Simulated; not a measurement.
## Li_Si in SiO2 (P3_121), charge −1

One charge state (−1) of a substitutional impurity in SiO2 (P3_121), run in a cell of 72 host atoms with 1 Si taken out and 1 Li put in.

Program: an electronic-structure code. Level of theory: plane-wave PAW DFT, r2SCAN; relaxation and single points of a defect supercell at fixed charge in a uniform background. Results are calculated unless marked as measured.

## (1) Set-up

The cell holds 72 atoms: 23 Si, 48 O and 1 Li. Cell: a = 9.842 Å, b = 9.842 Å, c = 10.833 Å, α = 90.0°, β = 90.0°, γ = 120.0°. It derives from SiO2 (space group P3_121). Nearest the centre at fractional (0.266, 0.266, 0.500): Li10 at 0.00 Å, O9 at 1.61 Å, O14 at 1.61 Å, O16 at 1.62 Å, O4 at 1.62 Å, Si30 at 3.06 Å, Si38 at 3.06 Å, Si12 at 3.06 Å. The cell carries charge −1.

Known beforehand: the electronic dielectric constant, (2.49, 2.49, 2.52), and the static one, (4.64, 4.64, 4.86), computed on the host (DFPT, PBEsol, on the r2SCAN cell), and a cell off the functional's own equilibrium shifts the ionic part.

The cell's shortest repeat is 9.8 Å.

## (2) Relaxation, r2SCAN

Each atom starts 0.05 Å or so off its site in a random direction: a symmetric start keeps its symmetry, and would miss off-centre moves and Jahn–Teller distortions. Forces are taken at one point at (¼, ¼, ¼). The cell holds 1 electron more than the neutral one, with a uniform background that keeps it neutral on the whole.

qm1.relax/input.yaml

```yaml
crystal:
  lattice:
    - [9.84220413, 0.0, 0.0]
    - [-4.92110207, 8.52359881, 0.0]
    - [0.0, 0.0, 10.83306953]
  atoms:
    - { symbol: Si, position: [0.26551436, 0.26551436, 0.0] }
    - { symbol: Si, position: [0.0, 0.23448564, 0.33333333] }
    - { symbol: Si, position: [0.23448564, 0.0, 0.16666667] }
    - { symbol: O, position: [0.13451903, 0.2066065, 0.39229212] }
    - { symbol: O, position: [0.2933935, 0.42791253, 0.05895878] }
    - { symbol: O, position: [0.07208747, 0.36548097, 0.22562545] }
    - { symbol: O, position: [0.2066065, 0.13451903, 0.10770788] }
    - { symbol: O, position: [0.36548097, 0.07208747, 0.27437455] }
    - { symbol: O, position: [0.42791253, 0.2933935, 0.44104122] }
    - { symbol: Li, position: [0.26551436, 0.26551436, 0.5] }
    - { symbol: Si, position: [0.0, 0.23448564, 0.83333333] }
    - { symbol: Si, position: [0.23448564, 0.0, 0.66666667] }
    - { symbol: O, position: [0.13451903, 0.2066065, 0.89229212] }
    - { symbol: O, position: [0.2933935, 0.42791253, 0.55895878] }
    - { symbol: O, position: [0.07208747, 0.36548097, 0.72562545] }
    - { symbol: O, position: [0.2066065, 0.13451903, 0.60770788] }
    - { symbol: O, position: [0.36548097, 0.07208747, 0.77437455] }
    - { symbol: O, position: [0.42791253, 0.2933935, 0.94104122] }
    - { symbol: Si, position: [0.26551436, 0.76551436, 0.0] }
    - { symbol: Si, position: [0.0, 0.73448564, 0.33333333] }
    - { symbol: Si, position: [0.23448564, 0.5, 0.16666667] }
    - { symbol: O, position: [0.13451903, 0.7066065, 0.39229212] }
    - { symbol: O, position: [0.2933935, 0.92791253, 0.05895878] }
    - { symbol: O, position: [0.07208747, 0.86548097, 0.22562545] }
    - { symbol: O, position: [0.2066065, 0.63451903, 0.10770788] }
    - { symbol: O, position: [0.36548097, 0.57208747, 0.27437455] }
    - { symbol: O, position: [0.42791253, 0.7933935, 0.44104122] }
    - { symbol: Si, position: [0.26551436, 0.76551436, 0.5] }
    - { symbol: Si, position: [0.0, 0.73448564, 0.83333333] }
    - { symbol: Si, position: [0.23448564, 0.5, 0.66666667] }
    - { symbol: O, position: [0.13451903, 0.7066065, 0.89229212] }
    - { symbol: O, position: [0.2933935, 0.92791253, 0.55895878] }
    - { symbol: O, position: [0.07208747, 0.86548097, 0.72562545] }
    - { symbol: O, position: [0.2066065, 0.63451903, 0.60770788] }
    - { symbol: O, position: [0.36548097, 0.57208747, 0.77437455] }
    - { symbol: O, position: [0.42791253, 0.7933935, 0.94104122] }
    - { symbol: Si, position: [0.76551436, 0.26551436, 0.0] }
    - { symbol: Si, position: [0.5, 0.23448564, 0.33333333] }
    - { symbol: Si, position: [0.73448564, 0.0, 0.16666667] }
    - { symbol: O, position: [0.63451903, 0.2066065, 0.39229212] }
    - { symbol: O, position: [0.7933935, 0.42791253, 0.05895878] }
    - { symbol: O, position: [0.57208747, 0.36548097, 0.22562545] }
    - { symbol: O, position: [0.7066065, 0.13451903, 0.10770788] }
    - { symbol: O, position: [0.86548097, 0.07208747, 0.27437455] }
    - { symbol: O, position: [0.92791253, 0.2933935, 0.44104122] }
    - { symbol: Si, position: [0.76551436, 0.26551436, 0.5] }
    - { symbol: Si, position: [0.5, 0.23448564, 0.83333333] }
    - { symbol: Si, position: [0.73448564, 0.0, 0.66666667] }
    - { symbol: O, position: [0.63451903, 0.2066065, 0.89229212] }
    - { symbol: O, position: [0.7933935, 0.42791253, 0.55895878] }
    - { symbol: O, position: [0.57208747, 0.36548097, 0.72562545] }
    - { symbol: O, position: [0.7066065, 0.13451903, 0.60770788] }
    - { symbol: O, position: [0.86548097, 0.07208747, 0.77437455] }
    - { symbol: O, position: [0.92791253, 0.2933935, 0.94104122] }
    - { symbol: Si, position: [0.76551436, 0.76551436, 0.0] }
    - { symbol: Si, position: [0.5, 0.73448564, 0.33333333] }
    - { symbol: Si, position: [0.73448564, 0.5, 0.16666667] }
    - { symbol: O, position: [0.63451903, 0.7066065, 0.39229212] }
    - { symbol: O, position: [0.7933935, 0.92791253, 0.05895878] }
    - { symbol: O, position: [0.57208747, 0.86548097, 0.22562545] }
    - { symbol: O, position: [0.7066065, 0.63451903, 0.10770788] }
    - { symbol: O, position: [0.86548097, 0.57208747, 0.27437455] }
    - { symbol: O, position: [0.92791253, 0.7933935, 0.44104122] }
    - { symbol: Si, position: [0.76551436, 0.76551436, 0.5] }
    - { symbol: Si, position: [0.5, 0.73448564, 0.83333333] }
    - { symbol: Si, position: [0.73448564, 0.5, 0.66666667] }
    - { symbol: O, position: [0.63451903, 0.7066065, 0.89229212] }
    - { symbol: O, position: [0.7933935, 0.92791253, 0.55895878] }
    - { symbol: O, position: [0.57208747, 0.86548097, 0.72562545] }
    - { symbol: O, position: [0.7066065, 0.63451903, 0.60770788] }
    - { symbol: O, position: [0.86548097, 0.57208747, 0.77437455] }
    - { symbol: O, position: [0.92791253, 0.7933935, 0.94104122] }
  host:
    repeats: [2, 2, 2]
    atoms:
      - { symbol: Si, position: [0.53102872, 0.53102872, 0.0] }
      - { symbol: Si, position: [0.0, 0.46897128, 0.66666667] }
      # ... 7 more atoms of the perfect host
total_charge: -1
basis:
  ecutwfc: 500
  xc_grid: 2
hamiltonian:
  xc: r2scan
  pseudopotentials: { kind: paw, paw: { folder: soft_1 } }
kpoints:
  mp_grid: { grid: [1, 1, 1], shift: [0.25, 0.25, 0.25] }
scf:
  occupations: { method: fixed }
  max_iter: 100
output:
  forces: true
  charged_corrections:
    epsilon: [2.49, 2.49, 2.52]
    static_epsilon: [4.64, 4.64, 4.86]
    defect_position: [0.265514, 0.265514, 0.5]
relax:
  f_tol: 0.02
  max_steps: 80
  random_displacement: { amplitude: 0.05, seed: 3977 }
checkpoint:
  write: "../qm1.relax.run"
  compress: false
  write_wavefunctions: true
  write_every: 100000
```

Run with:

```
> dft run input.yaml --threads 4 --pin off --max-ram 15073MiB --backend cpu --events-out ev --progress --plain --runs-dir out
```

Numbers of over 12 decimals in the logs are rounded to 6 here.

Log:

```text
[... repeated set-up lines and file paths are left out, and long positions are rounded to six places ...]
Engine: dft, aarch64-unknown-linux-gnu
Pseudopotentials: kind: paw
Pseudopotential: Si, paw, valence charge 4, recommended cutoff 500 eV (meta_gga), soft_1/Si.paw
Pseudopotential: O, paw, valence charge 6, recommended cutoff 500 eV (meta_gga), soft_1/O.paw
Pseudopotential: Li, paw, valence charge 3, recommended cutoff 500 eV (meta_gga), soft_1/Li.paw
Functional definition: r2SCAN
  parameter k0 = 0.174
  parameter k1 = 0.065
  parameter a1 = 4.9479
  exchange = r2scan_x(k0 = k0, k1 = k1, a1 = a1)
  correlation = r2scan_c
Crystal: 72 atoms, lattice volume = 908.797 Å³
Basis set: ecut = 500 eV, 23025 PW (Γ), exchange–correlation on 144×144×160 points (8 copies of the dense FFT grid, shifted against one another)
Bands: 264, of which v1, the nominal top of the filled ones, is band 192 counted from 1 (191 counted from 0)
Symmetry: 1 space group operations
k-points: 1
Non-local potential: Si, projectors of the file, l = 0: 2, l = 1: 2, l = 2: 1
Non-local potential: O, projectors of the file, l = 0: 2, l = 1: 2, l = 2: 1
Non-local potential: Li, projectors of the file, l = 0: 3, l = 1: 2, l = 2: 1
PAW form: soft (Blöchl's): semilocal exchange-correlation on the pseudo side does not see the compensation charge
PAW frozen core: Si, regenerated for the run's functional (the file was generated under x = pbe(κ = 0.804, μ = 0.219515), c = pbe(β = 0.066725))
PAW frozen core: O, regenerated for the run's functional (the file was generated under x = pbe(κ = 0.804, μ = 0.219515), c = pbe(β = 0.066725))
PAW one-centre angular grid: Si, 302 points (default); XC on 160 Gauss nodes
PAW one-centre angular grid: O, 302 points (default); XC on 160 Gauss nodes
PAW one-centre angular grid: Li, 302 points (default); XC on 295 of its mesh's 2161 points in the sphere
Initial density: superposition of atomic densities (chi_scale 0.1, normalization cell, long waves kept (reshape's long-wave potential 0.07 eV rms))
Initial wavefunctions: pseudopotential atomic-orbital guess
Functional: x = r2scan, c = r2scan; τ floored in thin density (d = 2e-4 eV/Å³)
SCF iter   1: F=—  HF=-42296.639441 eV  |F-HF|=—  |Δ(HF+E_count)|=         —  Δρ=1.26e-1  dr2=1.39e2  dr2_τ=1.57e1  ethr=3.10e-3  ⟨swp⟩=5.0  Hψ=859  notcnv=0  defer=68
preconditioner: auto → Resta (q_TF=auto, 2.363 Å⁻¹)  ε∞=2.6  [insulator: Δε(μ)=0.066 eV  Ē_g=19.072 eV  n_scr=212 (ndim 8)  ℏωp=24.1 eV  f_vac=0.004  ε∞_Penn≈2.6]
SCF iter   2: F=—  HF=-42267.926992 eV  |F-HF|=—  |Δ(HF+E_count)|=    2.87e1  Δρ=5.73e-2  dr2=2.35e1  dr2_τ=3.56e0  ethr=3.10e-3  ⟨swp⟩=4.0  Hψ=616  notcnv=0  defer=68
SCF iter   3: F=—  HF=-42272.962428 eV  |F-HF|=—  |Δ(HF+E_count)|=    5.04e0  Δρ=5.10e-2  dr2=2.28e1  dr2_τ=2.08e0  ethr=3.10e-3  ⟨swp⟩=4.0  Hψ=469  notcnv=0  defer=70
SCF iter   4: F=—  HF=-42269.603283 eV  |F-HF|=—  |Δ(HF+E_count)|=    3.36e0  Δρ=3.49e-2  dr2=1.01e1  dr2_τ=4.12e-1  ethr=3.10e-3  ⟨swp⟩=3.0  Hψ=422  notcnv=0  defer=70
SCF iter   5: F=—  HF=-42271.478489 eV  |F-HF|=—  |Δ(HF+E_count)|=    1.88e0  Δρ=4.22e-2  dr2=1.72e1  dr2_τ=1.15e0  ethr=2.62e-3  ⟨swp⟩=3.0  Hψ=435  notcnv=0  defer=70
SCF iter   6: F=—  HF=-42270.337681 eV  |F-HF|=—  |Δ(HF+E_count)|=    1.14e0  Δρ=4.07e-2  dr2=1.96e1  dr2_τ=7.71e-1  ethr=2.62e-3  ⟨swp⟩=2.0  Hψ=421  notcnv=0  defer=70
SCF iter   7: F=—  HF=-42269.823827 eV  |F-HF|=—  |Δ(HF+E_count)|=   5.14e-1  Δρ=3.11e-2  dr2=1.20e1  dr2_τ=4.56e-1  ethr=2.62e-3  ⟨swp⟩=2.0  Hψ=279  notcnv=0  defer=69
SCF iter   8: F=—  HF=-42269.180986 eV  |F-HF|=—  |Δ(HF+E_count)|=   6.43e-1  Δρ=2.23e-2  dr2=4.80e0  dr2_τ=1.35e-1  ethr=2.62e-3  ⟨swp⟩=2.0  Hψ=198  notcnv=0  defer=67
SCF iter   9: F=—  HF=-42269.397114 eV  |F-HF|=—  |Δ(HF+E_count)|=   2.16e-1  Δρ=2.84e-2  dr2=9.16e0  dr2_τ=3.45e-1  ethr=1.25e-3  ⟨swp⟩=2.0  Hψ=273  notcnv=0  defer=67
SCF iter  10: F=—  HF=-42269.036955 eV  |F-HF|=—  |Δ(HF+E_count)|=   3.60e-1  Δρ=1.60e-2  dr2=2.80e0  dr2_τ=1.84e-1  ethr=1.25e-3  ⟨swp⟩=2.0  Hψ=198  notcnv=0  defer=67
SCF iter  11: F=—  HF=-42269.120467 eV  |F-HF|=—  |Δ(HF+E_count)|=   8.35e-2  Δρ=1.93e-2  dr2=2.64e0  dr2_τ=1.51e-1  ethr=7.30e-4  ⟨swp⟩=2.0  Hψ=273  notcnv=0  defer=67
SCF iter  12: F=—  HF=-42269.058084 eV  |F-HF|=—  |Δ(HF+E_count)|=   6.24e-2  Δρ=1.49e-2  dr2=2.12e0  dr2_τ=4.56e-2  ethr=6.88e-4  ⟨swp⟩=1.0  Hψ=197  notcnv=0  defer=67
SCF iter  13: F=—  HF=-42269.085171 eV  |F-HF|=—  |Δ(HF+E_count)|=   2.71e-2  Δρ=2.20e-2  dr2=4.69e0  dr2_τ=1.57e-1  ethr=5.51e-4  ⟨swp⟩=1.0  Hψ=197  notcnv=0  defer=67
SCF iter  14: F=—  HF=-42269.029354 eV  |F-HF|=—  |Δ(HF+E_count)|=   5.58e-2  Δρ=1.54e-2  dr2=1.55e0  dr2_τ=4.63e-2  ethr=5.51e-4  ⟨swp⟩=2.0  Hψ=198  notcnv=0  defer=67
SCF iter  15: F=—  HF=-42269.008192 eV  |F-HF|=—  |Δ(HF+E_count)|=   2.12e-2  Δρ=1.27e-2  dr2=2.28e0  dr2_τ=7.33e-2  ethr=4.04e-4  ⟨swp⟩=2.0  Hψ=273  notcnv=0  defer=67
SCF iter  16: F=—  HF=-42268.990873 eV  |F-HF|=—  |Δ(HF+E_count)|=   1.73e-2  Δρ=9.23e-3  dr2=5.99e-1  dr2_τ=1.68e-2  ethr=4.04e-4  ⟨swp⟩=1.0  Hψ=197  notcnv=0  defer=67
SCF iter  17: F=—  HF=-42268.996877 eV  |F-HF|=—  |Δ(HF+E_count)|=   6.00e-3  Δρ=1.34e-2  dr2=1.88e0  dr2_τ=6.59e-2  ethr=1.56e-4  ⟨swp⟩=2.0  Hψ=198  notcnv=0  defer=67  recentre
SCF iter  18: F=—  HF=-42268.982803 eV  |F-HF|=—  |Δ(HF+E_count)|=   1.41e-2  Δρ=3.75e-3  dr2=1.61e-1  dr2_τ=5.29e-3  ethr=1.56e-4  ⟨swp⟩=2.0  Hψ=198  notcnv=0  defer=67
SCF iter  19: F=—  HF=-42268.981481 eV  |F-HF|=—  |Δ(HF+E_count)|=   1.32e-3  Δρ=2.06e-3  dr2=1.49e-2  dr2_τ=8.39e-4  ethr=4.18e-5  ⟨swp⟩=1.0  Hψ=197  notcnv=0  defer=67
SCF iter  20: F=—  HF=-42268.981182 eV  |F-HF|=—  |Δ(HF+E_count)|=   2.98e-4  Δρ=1.08e-3  dr2=8.14e-3  dr2_τ=3.58e-4  ethr=3.88e-6  ⟨swp⟩=2.0  Hψ=198  notcnv=0  defer=67
SCF iter  21: F=—  HF=-42268.983225 eV  |F-HF|=—  |Δ(HF+E_count)|=   2.04e-3  Δρ=3.88e-3  dr2=1.16e-1  dr2_τ=4.25e-3  ethr=2.12e-6  ⟨swp⟩=2.0  Hψ=201  notcnv=0  defer=67  recentre
SCF iter  22: F=—  HF=-42268.981673 eV  |F-HF|=—  |Δ(HF+E_count)|=   1.55e-3  Δρ=5.77e-4  dr2=2.98e-3  dr2_τ=1.32e-4  ethr=2.12e-6  ⟨swp⟩=2.0  Hψ=198  notcnv=0  defer=67
SCF iter  23: F=—  HF=-42268.981643 eV  |F-HF|=—  |Δ(HF+E_count)|=   2.99e-5  Δρ=1.19e-4  dr2=1.42e-4  dr2_τ=1.11e-5  ethr=7.76e-7  ⟨swp⟩=1.0  Hψ=197  notcnv=0  defer=67
SCF iter  24: F=—  HF=-42268.981657 eV  |F-HF|=—  |Δ(HF+E_count)|=   1.35e-5  Δρ=1.92e-4  dr2=1.83e-4  dr2_τ=8.44e-6  ethr=3.70e-8  ⟨swp⟩=2.0  Hψ=342  notcnv=0  defer=67
SCF iter  25: F=—  HF=-42268.981693 eV  |F-HF|=—  |Δ(HF+E_count)|=   3.61e-5  Δρ=6.30e-4  dr2=3.05e-3  dr2_τ=1.23e-4  ethr=3.70e-8  ⟨swp⟩=1.0  Hψ=197  notcnv=0  defer=67  recentre
[...]
SCF iter   5: F=—  HF=-42273.459116 eV  |F-HF|=—  |Δ(HF+E_count)|=   5.43e-3  Δρ=3.01e-3  dr2=1.05e-1  dr2_τ=3.03e-3  ethr=3.94e-6  ⟨swp⟩=2.0  Hψ=342  notcnv=0  defer=67
SCF iter   6: F=—  HF=-42273.458470 eV  |F-HF|=—  |Δ(HF+E_count)|=   6.46e-4  Δρ=2.27e-3  dr2=5.36e-2  dr2_τ=1.14e-3  ethr=3.94e-6  ⟨swp⟩=2.0  Hψ=198  notcnv=0  defer=67
SCF iter   7: F=—  HF=-42273.457968 eV  |F-HF|=—  |Δ(HF+E_count)|=   5.02e-4  Δρ=1.51e-3  dr2=2.17e-2  dr2_τ=4.80e-4  ethr=3.94e-6  ⟨swp⟩=1.0  Hψ=197  notcnv=0  defer=67
SCF iter   8: F=—  HF=-42273.457788 eV  |F-HF|=—  |Δ(HF+E_count)|=   1.80e-4  Δρ=1.11e-3  dr2=1.23e-2  dr2_τ=3.93e-4  ethr=3.94e-6  ⟨swp⟩=2.0  Hψ=198  notcnv=0  defer=67
SCF iter   9: F=—  HF=-42273.457720 eV  |F-HF|=—  |Δ(HF+E_count)|=   6.86e-5  Δρ=9.67e-4  dr2=1.01e-2  dr2_τ=3.03e-4  ethr=3.21e-6  ⟨swp⟩=1.0  Hψ=197  notcnv=0  defer=67
SCF iter  10: F=—  HF=-42273.457569 eV  |F-HF|=—  |Δ(HF+E_count)|=   1.51e-4  Δρ=1.62e-4  dr2=2.24e-4  dr2_τ=7.92e-6  ethr=2.63e-6  ⟨swp⟩=1.0  Hψ=197  notcnv=0  defer=67
SCF iter  11: F=—  HF=-42273.457540 eV  |F-HF|=—  |Δ(HF+E_count)|=   2.81e-5  Δρ=1.24e-4  dr2=1.43e-4  dr2_τ=4.75e-6  ethr=5.83e-8  ⟨swp⟩=1.0  Hψ=197  notcnv=0  defer=67
SCF iter  12: F=—  HF=-42273.457540 eV  |F-HF|=—  |Δ(HF+E_count)|=   6.52e-7  Δρ=7.95e-5  dr2=6.54e-5  dr2_τ=1.38e-6  ethr=3.72e-8  ⟨swp⟩=1.0  Hψ=197  notcnv=0  defer=67
SCF iter  13: F=—  HF=-42273.458286 eV  |F-HF|=—  |Δ(HF+E_count)|=   7.47e-4  Δρ=3.04e-5  dr2=1.01e-5  dr2_τ=2.51e-7  ethr=1.70e-8  ⟨swp⟩=1.0  Hψ=197  notcnv=0  defer=67
SCF iter  14: F=—  HF=-42273.458286 eV  |F-HF|=—  |Δ(HF+E_count)|=   2.74e-8  Δρ=2.31e-5  dr2=7.14e-6  dr2_τ=2.54e-7  ethr=2.63e-9  ⟨swp⟩=1.0  Hψ=197  notcnv=0  defer=67
SCF iter  15: F=—  HF=-42273.458286 eV  |F-HF|=—  |Δ(HF+E_count)|=   6.22e-8  Δρ=1.60e-5  dr2=2.73e-6  dr2_τ=1.04e-7  ethr=1.86e-9  ⟨swp⟩=1.0  Hψ=197  notcnv=0  defer=67
SCF iter  16: F=—  HF=-42273.458286 eV  |F-HF|=—  |Δ(HF+E_count)|=   3.56e-8  Δρ=6.13e-6  dr2=3.93e-7  dr2_τ=2.33e-8  ethr=7.11e-10  ⟨swp⟩=1.0  Hψ=197  notcnv=0  defer=67
SCF iter  17: F=-42273.458286 eV  HF=-42273.458286 eV  |F-HF|=2.02e-9  |Δ(HF+E_count)|=   1.87e-9  Δρ=9.71e-7  dr2=6.58e-9  dr2_τ=1.94e-9  ethr=2.60e-11  ⟨swp⟩=3.0  Hψ=650  notcnv=0
SCF 8 converged in 17 iterations: F = -42273.458286 eV  dr2 = 6.58e-9
relax step   8: F+E_penalty+E_count = -42273.45828635 eV  Δ(F+E_penalty+E_count) = -2.282e-4 eV  max|allowed force component| = 7.399e-3 eV/Å  Δτ_max = 0.0133 Å  (17 SCF iters, accepted)
NSCF: frozen V_eff on 1 k-points
the band table was solved once a step of the walk had ended and its energy, with any forces and stress, was formed, with the checks that follow a solve (1445 applications of the Hamiltonian). They found nothing against the state; [...]
iter 1 solved again at ethr=1.72e-12 eV; its pass at ethr=3.10e-3 eV (dr2=6.61e-9 eV) is discarded
SCF iter   1: F=—  HF=-42273.458286 eV  |F-HF|=—  |Δ(HF+E_count)|=         —  Δρ=9.74e-7  dr2=6.60e-9  dr2_τ=1.95e-9  ethr=1.72e-12  ⟨swp⟩=2.0  Hψ=909  notcnv=0
SCF iter   2: F=—  HF=-42273.458286 eV  |F-HF|=—  |Δ(HF+E_count)|=   1.40e-8  Δρ=9.00e-6  dr2=1.02e-6  dr2_τ=3.44e-8  ethr=1.72e-12  ⟨swp⟩=3.0  Hψ=607  notcnv=0  recentre
SCF iter   3: F=—  HF=-42273.458286 eV  |F-HF|=—  |Δ(HF+E_count)|=   1.04e-8  Δρ=5.47e-6  dr2=3.34e-7  dr2_τ=1.18e-8  ethr=1.72e-12  ⟨swp⟩=2.0  Hψ=344  notcnv=0
SCF iter   4: F=—  HF=-42273.458286 eV  |F-HF|=—  |Δ(HF+E_count)|=  1.31e-10  Δρ=5.06e-6  dr2=2.87e-7  dr2_τ=1.13e-8  ethr=1.72e-12  ⟨swp⟩=2.0  Hψ=344  notcnv=0
SCF iter   5: F=-42273.458286 eV  HF=-42273.458286 eV  |F-HF|=1.01e-8  |Δ(HF+E_count)|=   2.32e-9  Δρ=1.19e-6  dr2=1.36e-8  dr2_τ=1.64e-9  ethr=1.72e-12  ⟨swp⟩=1.0  Hψ=609  notcnv=0
SCF 9 converged in 5 iterations: F = -42273.458286 eV  dr2 = 1.36e-8
NSCF: frozen V_eff on 1 k-points
the band table was solved once a step of the walk had ended and its energy, with any forces and stress, was formed, with the checks that follow a solve (923 applications of the Hamiltonian). They found nothing against the state; [...]
SCF converged after 5 iterations
Free energy (F): -42273.458286 eV
Harris-Foulkes:  -42273.458286 eV  (|F-HF|=1.01e-8)
Internal energy: -42273.458286 eV  (E = F + TS)
E sigma→0 (E₀):  -42273.458286 eV
Fermi energy:    2.588710 eV
--- Per-component energies (eV) ---
  E_band       = -2042.369199
  E_kinetic    = 9371.522076
  E_local      = -23444.123391  (includes V_loc(G=0)·N_el)
  E_nonlocal   = 2955.099715
  E_hartree    = 8580.578810
  E_xc         = -4682.048186
  E_vxc        = -6191.567731  (∫ρ·V_xc dr)
  E_paw        = -19906.697978  (= ΣΔE_a)
  E_vpaw       = -2283.352908  (= ΣTr[D̂ρ^β])
  E_aug_tail   = 0.013653  (compensation charges beyond the density's cutoff)
  E_vtau       = 388.881870  (kinetic-family band-sum trace: ∫τ·v_τ [+ j·A + Jᵃ·Aᵃ] dr)
  E_ewald      = -15144.511850
  E_core_change = -3.291135  (= ΣΔE_core)
  E_smearing   = -0.000000  (= −TS)
  E_closure    = -0.000000  (closes the sum)
  E_deformation_potential = -11.753852  (in the stress; not in F)
  Σ components = -42273.458286   (vs F -42273.458286, Δ=0.00e0)
--- Forces (eV/Å), atoms counted from 1 ---
  atom   1  Si     0.00121556    -0.00200213    -0.00100887
  atom   2  Si    -0.00399625    -0.00606841     0.00186836
  [... 1 atom left out ...]
  atom   4  O      0.00189269    -0.00015880     0.00736154
  [... 4 atoms left out ...]
  atom   9  O      0.00391975     0.00334318     0.00009680
  atom  10  Li     0.00710668    -0.00226437    -0.00257941
  [... 1 atom left out ...]
  atom  12  Si    -0.00093072    -0.00680060     0.00073380
  [... 1 atom left out ...]
  atom  14  O      0.00222936    -0.00106479     0.00033110
  [... 1 atom left out ...]
  atom  16  O     -0.00171188     0.00164960    -0.00265276
  [... 13 atoms left out ...]
  atom  30  Si    -0.00367817     0.00284229     0.00071139
  [... 1 atom left out ...]
  atom  32  O      0.00185252    -0.00061560    -0.00001201
  [... 5 atoms left out ...]
  atom  38  Si    -0.00411792    -0.00530914    -0.00037058
  [... 34 atoms left out ...]
  max |Σ_I F_I| component: 1.13e-3 eV/Å
--- Charged-cell corrections in eV (Makov–Payne, q = -1.000 e, ε = [4.640, 4.640, 4.860]) ---
  F (periodic)     = -42273.458286  (uncorrected; the corrections below are reported, never added to it)
  E_corr1          = +0.447975  (monopole, q²α_M/2ε̄L, of the cell on which ε is isotropic)
  F Makov-Payne    = -42273.010312  (F + E_corr1; no measured alignment; for a localised charge, not one spread in a band: unchecked)
  no potential alignment in this run, which stands beside a crystal: run the host's input off dft write-host-input, and read the two finished runs by dft place-levels (neither reads a slab, a wire or a sheet, whose cell leaves a vacuum)
--- Band table (eV) ---
  k-point 0: bands = ["-38.7280", "-18.4652", "-18.3077", "-18.2831", [... 256 left out ...] "14.7535", "14.8051", "14.8617", "14.9073"]
--- Relaxed structure (8 steps of the walk, 8 accepted, 0 SCFs on fresh bases) ---
  F+E_penalty+E_count = -42273.45828635 eV   max|allowed force component| = 7.399e-3 eV/Å
  atoms:
    - { symbol: Si, position: [0.269779, 0.269723, -0.000329] }
    - { symbol: Si, position: [0.004233, 0.224719, 0.331508] }
    [... 1 atom left out ...]
    - { symbol: O, position: [0.138998, 0.190736, 0.374417] }
    [... 4 atoms left out ...]
    - { symbol: O, position: [0.469166, 0.307274, 0.449255] }
    - { symbol: Li, position: [0.280759, 0.280348, 0.500204] }
    [... 1 atom left out ...]
    - { symbol: Si, position: [0.224997, 0.003916, 0.668069] }
    [... 1 atom left out ...]
    - { symbol: O, position: [0.307088, 0.468945, 0.549972] }
    [... 1 atom left out ...]
    - { symbol: O, position: [0.190790, 0.138744, 0.625863] }
    [... 13 atoms left out ...]
    - { symbol: Si, position: [0.234393, 0.510988, 0.664211] }
    [... 1 atom left out ...]
    - { symbol: O, position: [0.287307, 0.937330, 0.556798] }
    [... 5 atoms left out ...]
    - { symbol: Si, position: [0.511096, 0.234553, 0.335002] }
    [... 34 atoms left out ...]
```

The job ended after 5 min (4 threads of Arm Neoverse V1, shared host; peak memory 2.1 GiB; 19 min of CPU time).

[end of part 1 of 2]

[Logs are printed without paths, hosts, clocks, repeated set-up lines and the standing remarks that a program may print on its own settings, such as how far it seeks lower states.]

[Hosts, paths, dates, database ids (printed as entryN), source tags and the programs' standing remarks are cut or masked in the printed files.]

[A defect's name tells the site on which it was built; relaxed atoms can leave that site.]

[For some hosts the program warned that the k-mesh of the response run may be too coarse for force constants and the static dielectric constant; such warnings are not shown here.]
